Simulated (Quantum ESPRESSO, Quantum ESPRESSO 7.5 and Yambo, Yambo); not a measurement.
## AlN (F-43m): a self-consistent loop beyond G0W0, cycle by cycle

How far does self-consistency move the gap of AlN (F-43m)?

Program: Quantum ESPRESSO 7.5 and Yambo 5.3.0. Level of theory: PBE and many-body steps on it, plane waves. Results are calculated unless marked as measured.

Report form: the programs' logs are mostly left out.

## (1) The starting structure

It takes space group F-43m (No. 216, cubic). Conventional cell: a = 4.368 Å, b = 4.368 Å, c = 4.368 Å, α = 90.00°, β = 90.00°, γ = 90.00°. Al has 4 N at 1.89 Å nearest. Nearest to N lie 4 Al at 1.89 Å. Farther neighbours and most contacts between anions are not listed.

The cell and positions are those that the Materials Project relaxed with its own functionals (PBE, PBE+U or r2SCAN), kept fixed. This is not the form that AlN usually takes at ambient conditions.

## (2) Empty states on the mesh, 4×4×4 mesh, 90 bands

This step: Quantum ESPRESSO 7.5; DFT, PBE, plane waves, norm-conserving pseudopotentials.

The sums over transitions need many empty states on a uniform mesh; this step solves for them.

File pw.in:

```
&control
  calculation = 'nscf'
  prefix = 'x'
  outdir = 'o'
  pseudo_dir = 'pseudo'
/
&system
  ibrav = 0
  nat = 2
  ntyp = 2
  ecutwfc = 72.0
  nbnd = 90
  force_symmorphic = .true.
/
&electrons
  conv_thr = 1e-9
  electron_maxstep = 80
  diago_full_acc = .true.
  diago_thr_init = 5e-6
/
ATOMIC_SPECIES
  Al 26.982 Al.upf
  N 14.007 N.upf
CELL_PARAMETERS angstrom
  -0.0000000000 2.1839935596 2.1839935596
  2.1839935596 -0.0000000000 2.1839935596
  2.1839935596 2.1839935596 -0.0000000000
ATOMIC_POSITIONS crystal
  Al 0.0000000000 0.0000000000 0.0000000000
  N 0.7500000000 0.7500000000 0.7500000000
K_POINTS automatic
  4 4 4 0 0 0
```

Run with:

```sh
$ OMP_NUM_THREADS=1 mpirun -n 8 pw.x -nk 4 -in pw.in > pw.out
```

Run time: 1.5 s. Hardware: 8 MPI ranks of Arm Neoverse V2, shared host; peak memory 0.05 GiB.

This step gave:

```
gap                                                           : 3.325 eV
k of the valence top                                          : 0, 0, 0
k of the conduction bottom                                    : 0, -0.5, -0.5
least direct gap                                              : 4.192 eV
k points computed                                             : 8
lowest point of the top converged band, above the valence top : 130.3757 eV
```

On this mesh the gap is 3.325 eV.

The density comes from a self-consistent run that is not shown.

## (3) Conversion and set-up

This step: Yambo 5.3.0; conversion and set-up on PBE, plane waves, norm-conserving pseudopotentials.

The states are converted to the many-body program's format and the q mesh is built.

Run with:

```sh
$ (cd o/x.save; p2y > p2y.log; mv SAVE ../..); yambo > setup.log
```

## (4) G0W0

G0W0 replaces the xc potential by the self-energy, built once from these orbitals. Only a window of levels is corrected, while the sums run over the empty bands that the input names.

This step: G0W0 on PBE, plane waves, norm-conserving pseudopotentials.

File gw1.in:

```
HF_and_locXC
gw0
dyson
ppa
em1d
rim_cut
RandQpts= 1000000
RandGvec= 1 RL
EXXRLvcs= 72 Ry
VXCRLvcs= 288 Ry
Chimod= "HARTREE"
% BndsRnXp
 1 | 90 |
%
NGsBlkXp= 15.5 Ry
% LongDrXp
 1 | 1 | 1 |
%
% GbndRnge
 1 | 90 |
%
DysSolver= "n"
ExtendOut
PPAPntXp= 27.21138 eV
% QPkrange
 1 | 8 | 2 | 8 |
%
```

Run with:

```sh
$ OMP_NUM_THREADS=1 mpirun -n 8 yambo -F gw1.in -J gw1 -C gw1 > gw1.log
```

This step gave:

- G0W0 gap on the mesh: 4.488 eV
- starting gap on the mesh: 3.325 eV
- k of the valence top: 0, 0, 0
- k of the conduction bottom: 0, -0.5, -0.5
- least direct G0W0 gap on the computed points: 5.579 eV
- Z at the valence top: 0.7908
- Z at the conduction bottom: 0.8386

The gap on the mesh goes from 3.32 eV to 4.49 eV, a correction of +1.16 eV.

## (5) evGW0, cycle 1

This step: evGW0 on PBE, plane waves, norm-conserving pseudopotentials.

gw2.in, as its differences from gw1.in of step 4:

```diff
@@ -27 +27,2 @@
 %
+GfnQPdb= "E < ./gw1/ndb.QP"
```

Run with:

```sh
$ OMP_NUM_THREADS=1 mpirun -n 8 yambo -F gw2.in -J gw2,gw1_W -C gw2 > gw2.log
```

Numbers from this step:

```
quasiparticle gap on the mesh                         : 4.638 eV
gap of the density functional on the mesh             : 3.325 eV
k of the valence top                                  : 0, 0, 0
k of the conduction bottom                            : 0, -0.5, -0.5
least direct quasiparticle gap on the computed points : 5.756 eV
Z at the valence top                                  : 0.7952
Z at the conduction bottom                            : 0.8504
```

Against G0W0 in Yambo (4×4×4 mesh, 90 bands, screening to 210.9 eV, Godby-Needs plasmon pole), the gap moves by +0.150 eV.

The program's own table gives 4.812 eV, which is too large where the input levels are shifted: this version takes Σc at the unshifted level E₀, yet steps from the shifted one. The value above is the Newton step from E₀, E₀ + Z(Σc + Σx − Vxc), rebuilt from the printed columns.

## (6) evGW0, cycle 2

The corrected levels of the last cycle go back in.

gw3.in, as its differences from gw2.in of step 5:

```diff
@@ -27,2 +27,2 @@
 %
-GfnQPdb= "E < ./gw1/ndb.QP"
+GfnQPdb= "E < ./gw2_fix/ndb.QP"
```

Run with:

```sh
$ OMP_NUM_THREADS=1 mpirun -n 8 yambo -F gw3.in -J gw3,gw1_W -C gw3 > gw3.log
```

This step gave:

```yaml
quasiparticle_gap_on_the_mesh: 4.656 eV
gap_of_the_density_functional_on_the_mesh: 3.325 eV
k_of_the_valence_top: 0, 0, 0
k_of_the_conduction_bottom: 0, -0.5, -0.5
least_direct_quasiparticle_gap_on_the_computed_points: 5.779 eV
```

Against the cycle before, the gap moves by +0.018 eV.

The program's own table gives 4.851 eV, which is too large where the input levels are shifted: this version takes Σc at the unshifted level E₀, yet steps from the shifted one. The value above is the Newton step from E₀, E₀ + Z(Σc + Σx − Vxc), rebuilt from the printed columns.

## (7) evGW0, cycle 3

gw4.in, as its differences from gw3.in of step 6:

```diff
@@ -27,2 +27,2 @@
 %
-GfnQPdb= "E < ./gw2_fix/ndb.QP"
+GfnQPdb= "E < ./gw3_fix/ndb.QP"
```

Run with:

```sh
$ OMP_NUM_THREADS=1 mpirun -n 8 yambo -F gw4.in -J gw4,gw1_W -C gw4 > gw4.log
```

Numbers from this step:

```
quasiparticle gap on the mesh                         : 4.658 eV
gap of the density functional on the mesh             : 3.325 eV
k of the valence top                                  : 0, 0, 0
k of the conduction bottom                            : 0, -0.5, -0.5
least direct quasiparticle gap on the computed points : 5.781 eV
```

Against the cycle before, the gap moves by +0.002 eV.

The program's own table gives 4.855 eV, which is too large where the input levels are shifted: this version takes Σc at the unshifted level E₀, yet steps from the shifted one. The value above is the Newton step from E₀, E₀ + Z(Σc + Σx − Vxc), rebuilt from the printed columns.

## (8) evGW, cycle 1

This step: evGW on PBE, plane waves, norm-conserving pseudopotentials.

gw5.in, as its differences from gw4.in of step 7:

```diff
@@ -27,2 +27,3 @@
 %
-GfnQPdb= "E < ./gw3_fix/ndb.QP"
+GfnQPdb= "E < ./gw1/ndb.QP"
+XfnQPdb= "E < ./gw1/ndb.QP"
```

Run with:

```sh
$ OMP_NUM_THREADS=1 mpirun -n 8 yambo -F gw5.in -J gw5 -C gw5 > gw5.log
```

Numbers from this step:

```yaml
quasiparticle_gap_on_the_mesh: 4.922 eV
gap_of_the_density_functional_on_the_mesh: 3.325 eV
k_of_the_valence_top: 0, 0, 0
k_of_the_conduction_bottom: 0, -0.5, -0.5
least_direct_quasiparticle_gap_on_the_computed_points: 6.042 eV
```

Against G0W0 in Yambo (4×4×4 mesh, 90 bands, screening to 210.9 eV, Godby-Needs plasmon pole), the gap moves by +0.434 eV.

The program's own table gives 5.081 eV, which is too large where the input levels are shifted: this version takes Σc at the unshifted level E₀, yet steps from the shifted one. The value above is the Newton step from E₀, E₀ + Z(Σc + Σx − Vxc), rebuilt from the printed columns.

## (9) evGW, cycle 2

gw6.in, as its differences from gw5.in of step 8:

```diff
@@ -27,3 +27,3 @@
 %
-GfnQPdb= "E < ./gw1/ndb.QP"
-XfnQPdb= "E < ./gw1/ndb.QP"
+GfnQPdb= "E < ./gw5_fix/ndb.QP"
+XfnQPdb= "E < ./gw5_fix/ndb.QP"
```

Run with:

```sh
$ OMP_NUM_THREADS=1 mpirun -n 8 yambo -F gw6.in -J gw6 -C gw6 > gw6.log
```

Numbers from this step:

```
quasiparticle gap on the mesh                         : 5.051 eV
gap of the density functional on the mesh             : 3.325 eV
k of the valence top                                  : 0, 0, 0
k of the conduction bottom                            : 0, -0.5, -0.5
least direct quasiparticle gap on the computed points : 6.179 eV
```

Against the cycle before, the gap moves by +0.129 eV.

The program's own table gives 5.257 eV, which is too large where the input levels are shifted: this version takes Σc at the unshifted level E₀, yet steps from the shifted one. The value above is the Newton step from E₀, E₀ + Z(Σc + Σx − Vxc), rebuilt from the printed columns.

## (10) evGW, cycle 3

gw7.in, as its differences from gw6.in of step 9:

```diff
@@ -27,3 +27,3 @@
 %
-GfnQPdb= "E < ./gw5_fix/ndb.QP"
-XfnQPdb= "E < ./gw5_fix/ndb.QP"
+GfnQPdb= "E < ./gw6_fix/ndb.QP"
+XfnQPdb= "E < ./gw6_fix/ndb.QP"
```

Run with:

```sh
$ OMP_NUM_THREADS=1 mpirun -n 8 yambo -F gw7.in -J gw7 -C gw7 > gw7.log
```

Numbers from this step:

- quasiparticle gap on the mesh: 5.079 eV
- gap of the density functional on the mesh: 3.325 eV
- k of the valence top: 0, 0, 0
- k of the conduction bottom: 0, -0.5, -0.5
- least direct quasiparticle gap on the computed points: 6.214 eV

Against the cycle before, the gap moves by +0.028 eV.

The program's own table gives 5.299 eV, which is too large where the input levels are shifted: this version takes Σc at the unshifted level E₀, yet steps from the shifted one. The value above is the Newton step from E₀, E₀ + Z(Σc + Σx − Vxc), rebuilt from the printed columns.

## (11) evGW, cycle 4

gw8.in, as its differences from gw7.in of step 10:

```diff
@@ -27,3 +27,3 @@
 %
-GfnQPdb= "E < ./gw6_fix/ndb.QP"
-XfnQPdb= "E < ./gw6_fix/ndb.QP"
+GfnQPdb= "E < ./gw7_fix/ndb.QP"
+XfnQPdb= "E < ./gw7_fix/ndb.QP"
```

Run with:

```sh
$ OMP_NUM_THREADS=1 mpirun -n 8 yambo -F gw8.in -J gw8 -C gw8 > gw8.log
```

This step gave:

| Item | Value |
| --- | --- |
| quasiparticle gap on the mesh | 5.093 eV |
| gap of the density functional on the mesh | 3.325 eV |
| k of the valence top | 0, 0, 0 |
| k of the conduction bottom | 0, -0.5, -0.5 |
| least direct quasiparticle gap on the computed points | 6.225 eV |

Against the cycle before, the gap moves by +0.014 eV.

The program's own table gives 5.315 eV, which is too large where the input levels are shifted: this version takes Σc at the unshifted level E₀, yet steps from the shifted one. The value above is the Newton step from E₀, E₀ + Z(Σc + Σx − Vxc), rebuilt from the printed columns.

## (12) evGW, cycle 5

gw9.in, as its differences from gw8.in of step 11:

```diff
@@ -27,3 +27,3 @@
 %
-GfnQPdb= "E < ./gw7_fix/ndb.QP"
-XfnQPdb= "E < ./gw7_fix/ndb.QP"
+GfnQPdb= "E < ./gw8_fix/ndb.QP"
+XfnQPdb= "E < ./gw8_fix/ndb.QP"
```

Run with:

```sh
$ OMP_NUM_THREADS=1 mpirun -n 8 yambo -F gw9.in -J gw9 -C gw9 > gw9.log
```

This step gave:

```
quasiparticle gap on the mesh                         : 5.098 eV
gap of the density functional on the mesh             : 3.325 eV
k of the valence top                                  : 0, 0, 0
k of the conduction bottom                            : 0, -0.5, -0.5
least direct quasiparticle gap on the computed points : 6.230 eV
```

Against the cycle before, the gap moves by +0.005 eV.

The program's own table gives 5.321 eV, which is too large where the input levels are shifted: this version takes Σc at the unshifted level E₀, yet steps from the shifted one. The value above is the Newton step from E₀, E₀ + Z(Σc + Σx − Vxc), rebuilt from the printed columns.

## (13) The runs together

```csv
run,mesh,bands,screening cutoff (eV),DFT gap (eV),gap on the mesh (eV),direct (eV)
G0W0,4×4×4,90,210.9,3.325,4.488,5.579
"evGW0, cycle 1",4×4×4,90,210.9,3.325,4.638,5.756
"evGW0, cycle 2",4×4×4,90,210.9,3.325,4.656,5.779
"evGW0, cycle 3",4×4×4,90,210.9,3.325,4.658,5.781
"evGW, cycle 1",4×4×4,90,210.9,3.325,4.922,6.042
"evGW, cycle 2",4×4×4,90,210.9,3.325,5.051,6.179
"evGW, cycle 3",4×4×4,90,210.9,3.325,5.079,6.214
"evGW, cycle 4",4×4×4,90,210.9,3.325,5.093,6.225
"evGW, cycle 5",4×4×4,90,210.9,3.325,5.098,6.230
```

## (14) Summary of results

```yaml
g0w0: 4.488 eV
evgw0_cycle_1: 4.638 eV
evgw0_cycle_2: 4.656 eV
evgw0_cycle_3: 4.658 eV
evgw_cycle_1: 4.922 eV
evgw_cycle_2: 5.051 eV
evgw_cycle_3: 5.079 eV
evgw_cycle_4: 5.093 eV
evgw_cycle_5: 5.098 eV
known_limits: not at the basis limit; coarse k mesh
```

What this shows: evGW0 ends at 4.66 eV, +0.17 eV from G0W0, after 3 cycles; the last moved the gap by 0.002 eV. evGW ends at 5.10 eV, +0.61 eV from G0W0, after 5 cycles; the last moved the gap by 0.005 eV. Bands and cutoff are finite, so the gap is not at the basis limit. The miss can reach some tenths of an eV and take either sign; the mesh is an error of its own. The 4×4×4 mesh is coarse for this cell, which bears on the long-range parts of exchange and screening.

[Paths, hosts, dates, memory and timing lines, banners, echoed tables and standing remarks are left out of the program output.]

[Logs are printed without paths, hosts, clocks, repeated set-up lines and the standing remarks that a program may print on its own settings, such as how far it seeks lower states.]

[Runs of the session that timed out or met a known fault of the program may be left out.]

[Hosts, paths, dates, database ids (printed as entryN), source tags and the programs' standing remarks are cut or masked in the printed files.]
